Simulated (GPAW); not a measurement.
## TiSe2: convergence and level of theory in optics

How far do the settings move the optical read-outs of TiSe2? The cell comes from an older database entry, whose edges can differ from later determinations, mostly by under a per cent.

Program: GPAW 26.7.0. Level of theory: DFT, PBE, plane-wave PAW (GPAW data sets), scalar-relativistic, RPA, optical limit. Results are calculated unless marked as measured.

**1. Starting point**

It takes space group P-3m1 (No. 164, trigonal). The conventional cell has a = 3.536 Å, b = 3.536 Å, c = 6.004 Å, α = 90.00°, β = 90.00°, γ = 120.00°. Nearest to Se lie 3 Ti at 2.55 Å. Nearest to Ti lie 6 Se at 2.55 Å. Farther neighbours and most contacts between anions are not listed.

**2. Ground state**

The self-consistent density comes first; it also tells whether there is a gap, which decides the occupations and the need for a Drude term.

This step: DFT, PBE, plane-wave PAW (GPAW data sets), scalar-relativistic, ground state (GPAW 26.7.0).

Input file gs.py:

```python
from ase import Atoms
from ase.dft.bandgap import bandgap
from gpaw import GPAW, PW, FermiDirac

atoms = Atoms(['Se', 'Se', 'Ti'],
              cell=[[3.536000000010, 0.000000000000, 0.000000000000],
                    [-1.768000000005, 3.062265827791, 0.000000000000],
                    [0.000000000000, 0.000000000000, 6.004000000000]],
              scaled_positions=[[0.666666666667, 0.333333333333, 0.744800000000],
                                [0.333333333333, 0.666666666667, 0.255200000000],
                                [0.000000000000, 0.000000000000, 0.000000000000]],
              pbc=[True, True, True])
atoms.calc = GPAW(mode=PW(500), xc='PBE', kpts={'size': (7, 7, 4), 'gamma': True},
                  occupations=FermiDirac(0.05), maxiter=150, txt='gs.txt')
print('energy (eV)', atoms.get_potential_energy())
print('Fermi level (eV)', atoms.calc.get_fermi_level())
print('valence electrons', atoms.calc.get_number_of_electrons())
print('gap (eV)', bandgap(atoms.calc, output=None)[0])
print('direct gap (eV)', bandgap(atoms.calc, direct=True, output=None)[0])
atoms.calc.write('gs.gpw')
```

Command:

```bash
> OMP_NUM_THREADS=1 python gs.py
```

Numbers of over 12 decimals in the logs are rounded to 6 here.

Output:

```text
__  _  _
 | _ |_)|_||  |
 |__||  | ||/\| - 26.7.0

Versions:
  Python: 3.12.14
  ASE:    3.29.0
  Numpy:  2.5.5
  Scipy:  1.18.1
  Libxc:  7.0.0

Input parameters:
  mode=PW(ecut=500.0),
  kpts=MonkhorstPack(size=(7, 7, 4), gamma=True),
  maxiter=150,
  occupations=Occupations(name='fermi-dirac', width=0.05, fixmagmom=False),
  xc=XC(name='PBE')

Diagonalizing LCAO Hamiltonian
Converting LCAO to pw mode

            Se
[...]
| band index |      eig [eV] | occ [0-2] |
|          0 |       -51.243 |     2.000 |
|          1 |       -27.477 |     2.000 |
|          2 |       -27.468 |     2.000 |
[...]
|         16 |         9.667 |     0.000 |
|        ... |               |           |
|         18 |        12.189 |     0.000 |

No gap
No difference between direct/indirect transitions

--- standard output ---
energy (eV) -16.963292
Fermi level (eV) 6.361694
valence electrons 24.0
gap (eV) 0.0
direct gap (eV) 0.0
[key lines of the parts left out:]
Converged in 10 steps
Free energy:     -16.967792
dipole moment: (-5.637739, -9.764850, -19.145354)  # |e|*Ang
```

Elapsed: 11 s, on 1 thread of Arm Neoverse V2, shared host; peak memory 0.16 GiB.

Numbers from this step:

| Quantity | Value |
| --- | --- |
| energy | -16.96 eV |
| Fermi energy | 6.362 eV |
| electrons | 24 |

There are states at the Fermi level within the smearing, so the occupations stay smeared and the carriers get a Drude term.

**3. Bands for the response**

At the fixed density, many empty bands are solved on the mesh of the response, since the spectrum sums over them.

This step: DFT, PBE, plane-wave PAW (GPAW data sets), scalar-relativistic, bands at fixed density (GPAW 26.7.0).

Input file nscf.py:

```python
from ase.dft.bandgap import bandgap
from gpaw import GPAW, FermiDirac

calc = GPAW('gs.gpw').fixed_density(kpts={'size': (10, 10, 5), 'gamma': True}, nbands=50, convergence={'bands': 44},
                                    occupations=FermiDirac(0.05), txt='nscf.txt')
print('gap (eV)', bandgap(calc, output=None)[0])
print('direct gap (eV)', bandgap(calc, direct=True, output=None)[0])
print('top band over the Fermi level (eV)', min(calc.get_eigenvalues(kpt=k)[43] for k in range(len(calc.get_ibz_k_points()))) - calc.get_fermi_level())
calc.write('full.gpw', mode='all')
```

Command:

```bash
> OMP_NUM_THREADS=1 python nscf.py
```

Output:

```text
Diagonalizing LCAO Hamiltonian
Converting LCAO to pw mode
convergence criteria:
- Maximum integral of absolute [eigenst]ate change: 4e-08 eV^2 / valence electron
maximum number of iterations: 150

SCF iterations
|iter     |      energy | eigst |  dens |
|iter:   1||             | +3.48 |       |
|iter:   2||             | +2.13 |       |
|iter:   3||             | +1.17 |       |
[...]
|iter:  11||             | -6.33 |       |
|iter:  12||             | -7.13 |       |
|iter:  13||             | -7.70c|       |
SCF steps: 13
  __  _  _
 | _ |_)|_||  |
 |__||  | ||/\| - 26.7.0

Versions:
  Python: 3.12.14
  ASE:    3.29.0
  Numpy:  2.5.5
  Scipy:  1.18.1
  Libxc:  7.0.0

Input parameters:
  mode=PW(ecut=500.0),
  convergence={'bands': 44},
  gpts=array([20, 20, 32]),
  kpts=MonkhorstPack(size=(10, 10, 5), gamma=True),
  maxiter=150,
  nbands=50,
  occupations=Occupations(name='fermi-dirac', width=0.05, fixmagmom=False),
  parallel={},
  xc=XC(name='PBE')

--- standard output ---
gap (eV) 0.0
direct gap (eV) 0.0
top band over the Fermi level (eV) 26.139719
```

It took 72 s on 1 thread; peak memory 0.25 GiB.

**4. Dielectric function, RPA**

Local fields let the induced charge screen the field inside the cell, which as a rule lowers ε, most along directions where the density is uneven.

This step: DFT, PBE, plane-wave PAW (GPAW data sets), scalar-relativistic, RPA, optical limit (GPAW 26.7.0).

Input file df.py:

```python
from gpaw.response.df import DielectricFunction

df = DielectricFunction('full.gpw', frequencies={'type': 'nonlinear', 'domega0': 0.03, 'omega2': 8},
                        ecut=60,
                        eta=0.2,
                        nbands=44,
                        rate=0.1,
                        txt='df.txt')
for direction in ['x', 'z']:
    df.get_dielectric_function(xc='RPA', direction=direction, filename=f'df_{direction}.csv')
```

Command:

```bash
> OMP_NUM_THREADS=1 python df.py
```

Output:

```text
Using integrator: PointIntegrator
NonLinearFrequencyDescriptor(from 0.000 to 89.005 eV, 530 points)
Nonperiodic BCs:  [False False False]
Using integrator: PointIntegrator
NonLinearFrequencyDescriptor(from 0.000 to 89.005 eV, 530 points)
Nonperiodic BCs:  [False False False]
Using integrator: PointIntegrator

Calculating chi0 body with:
    Ground state adapter containing:
    Number of spins: 1
    Number of kpoints: 500
    Number of irreducible kpoints: 58
    Number of completely occupied states: 9
    Number of partially occupied states: 15

[...]
Integral kind: spectral function wings

Calculating drude chi0 with:
    Number of frequency points:530
    Plasma frequency decay rate: 0.1 eV

    Ground state adapter containing:
    Number of spins: 1
    Number of kpoints: 500
    Number of irreducible kpoints: 58
    Number of completely occupied states: 9
    Number of partially occupied states: 15

Symmetries of q_c:
    Direct symmetries (Uq -> q): 12
    Indirect symmetries (TUq -> q): 0
In total 12 allowed symmetries.

58 groups of equivalent kpoints. 88.4% reduction.

Integral kind: intraband
Plasma frequency:
[[1.01-0.j 0.  +0.j 0.  +0.j]
 [0.  +0.j 1.01-0.j 0.  +0.j]
 [0.  +0.j 0.  +0.j 0.76-0.j]]
```

Elapsed: 15 s, on 1 thread; peak memory 0.34 GiB.

Sum at mesh points, not converged in k. The Im ε by photon energy; read off at these points:

| photon energy (eV) | E ∥ x | E ∥ z |
| --- | --- | --- |
| 0.50 | 8.87 | 3.45 |
| 1.00 | 25.0 | 4.13 |
| 1.14 | 25.7 | 4.22 |
| 1.50 | 21.4 | 5.39 |
| 1.59 | 17.8 | 5.70 |
| 2.00 | 8.89 | 3.81 |
| 2.50 | 8.49 | 3.91 |
| 3.00 | 8.54 | 4.20 |
| 3.50 | 9.19 | 4.78 |
| 4.00 | 8.83 | 4.51 |
| 4.50 | 8.27 | 4.96 |
| 5.00 | 6.37 | 4.95 |
| 5.50 | 5.26 | 4.58 |
| 6.00 | 3.73 | 3.80 |
| 6.50 | 2.47 | 3.95 |
| 7.00 | 2.29 | 3.38 |
| 7.50 | 2.59 | 3.83 |
| 8.00 | 3.36 | 4.80 |
| 8.50 | 4.07 | 6.64 |
| 8.70 | 4.24 | 5.91 |
| 9.00 | 4.11 | 5.95 |
| 9.50 | 3.88 | 4.37 |
| 10.00 | 3.31 | 3.07 |
| 10.50 | 2.52 | 3.05 |
| 11.00 | 2.38 | 2.88 |
| 11.50 | 2.20 | 2.60 |
| 12.00 | 2.09 | 2.27 |
| 12.50 | 1.82 | 2.12 |
| 13.00 | 1.65 | 2.06 |
| 13.50 | 1.35 | 1.97 |
| 14.00 | 1.59 | 1.75 |
| 14.50 | 1.28 | 1.64 |
| 15.00 | 1.15 | 1.34 |
| 15.50 | 1.01 | 1.15 |
| 16.00 | 0.885 | 0.988 |
| 16.50 | 0.913 | 0.839 |
| 17.00 | 0.847 | 0.792 |
| 17.50 | 0.752 | 0.705 |
| 18.00 | 0.641 | 0.690 |
| 18.50 | 0.596 | 0.641 |
| 19.00 | 0.477 | 0.619 |
| 19.50 | 0.436 | 0.592 |
| 20.00 | 0.377 | 0.432 |
| 20.50 | 0.401 | 0.408 |
| 21.00 | 0.360 | 0.365 |
| 21.50 | 0.320 | 0.320 |

The Im ε (E ∥ x) has its highest peak at 1.14 eV.

**5. ALDA kernel**

ALDA on top of RPA lets exchange and correlation respond too.

This step: DFT, PBE, plane-wave PAW (GPAW data sets), scalar-relativistic, linear-response TDDFT with the ALDA kernel, optical limit (GPAW 26.7.0).

Changes to df.py since step 4:

```diff
@@ -9,2 +9,2 @@
 for direction in ['x', 'z']:
-    df.get_dielectric_function(xc='RPA', direction=direction, filename=f'df_{direction}.csv')
+    df.get_dielectric_function(xc='ALDA', direction=direction, filename=f'df_{direction}.csv')
```

Command:

```bash
> OMP_NUM_THREADS=1 python df.py
```

Output:

```text
Using integrator: PointIntegrator
NonLinearFrequencyDescriptor(from 0.000 to 89.005 eV, 530 points)
Nonperiodic BCs:  [False False False]
Using integrator: PointIntegrator
NonLinearFrequencyDescriptor(from 0.000 to 89.005 eV, 530 points)
Nonperiodic BCs:  [False False False]
Using integrator: PointIntegrator

Calculating chi0 body with:
    Ground state adapter containing:
    Number of spins: 1
    Number of kpoints: 500
    Number of irreducible kpoints: 58
    Number of completely occupied states: 9
    Number of partially occupied states: 15

[...]
Integral kind: spectral function wings

Calculating drude chi0 with:
    Number of frequency points:530
    Plasma frequency decay rate: 0.1 eV

    Ground state adapter containing:
    Number of spins: 1
    Number of kpoints: 500
    Number of irreducible kpoints: 58
    Number of completely occupied states: 9
    Number of partially occupied states: 15

Symmetries of q_c:
    Direct symmetries (Uq -> q): 12
    Indirect symmetries (TUq -> q): 0
In total 12 allowed symmetries.

58 groups of equivalent kpoints. 88.4% reduction.

Integral kind: intraband
Plasma frequency:
[[1.01-0.j 0.  +0.j 0.  +0.j]
 [0.  +0.j 1.01-0.j 0.  +0.j]
 [0.  +0.j 0.  +0.j 0.76-0.j]]
```

Wall time 21 s (1 thread); peak memory 0.71 GiB.

The runs together, line E ∥ x. The Im ε, E ∥ x by photon energy; read off at these points:

| photon energy (eV) | base run | ALDA kernel |
| --- | --- | --- |
| 1.0 | 25.0 | 25.4 |
| 1.1 | 25.5 | 25.8 |
| 2.0 | 8.89 | 8.81 |
| 3.0 | 8.54 | 8.89 |
| 4.0 | 8.83 | 9.33 |
| 5.0 | 6.37 | 6.34 |
| 6.0 | 3.73 | 3.71 |
| 7.0 | 2.29 | 2.37 |
| 8.0 | 3.36 | 3.64 |
| 8.7 | 4.24 | 4.51 |
| 9.0 | 4.11 | 4.29 |
| 10.0 | 3.31 | 3.35 |
| 11.0 | 2.38 | 2.49 |
| 12.0 | 2.09 | 2.15 |
| 13.0 | 1.65 | 1.69 |
| 14.0 | 1.59 | 1.67 |
| 15.0 | 1.15 | 1.18 |
| 16.0 | 0.885 | 0.942 |
| 17.0 | 0.847 | 0.798 |
| 18.0 | 0.641 | 0.595 |
| 19.0 | 0.477 | 0.441 |
| 20.0 | 0.377 | 0.351 |
| 21.0 | 0.360 | 0.332 |

The Im ε, E ∥ x (base run) has its highest peak at 1.14 eV.

**6. Results**

The carriers' damping of 0.1 eV is typed, not computed; it shapes the response at the lowest energies. The run has no spin polarisation; magnetic order or correlation, untested here, could change the spectrum. In this version of GPAW the matrix elements of the optical limit are incomplete, which can lower ε − 1 by up to a tenth where first-row anions or d states rule, and shift it by more in d metals. GPAW's carrier term has the form −ωp²/(ω + i·rate)², which damps like twice the rate and fails at low energy, so the curves leave the lowest energies out. In the base run the sum runs over mesh points 0.21 Å⁻¹ apart with no interpolation, so peaks are partly noise of the mesh, and the Drude plasma energy, a sum over the Fermi surface, isn't converged.

[Machine, clock and banner lines and Python warnings are left out of the logs.]

[Logs are printed without paths, hosts, clocks, repeated set-up lines and the standing remarks that a program may print on its own settings, such as how far it seeks lower states.]

[Hosts, paths, dates, database ids (printed as entryN), source tags and the programs' standing remarks are cut or masked in the printed files.]
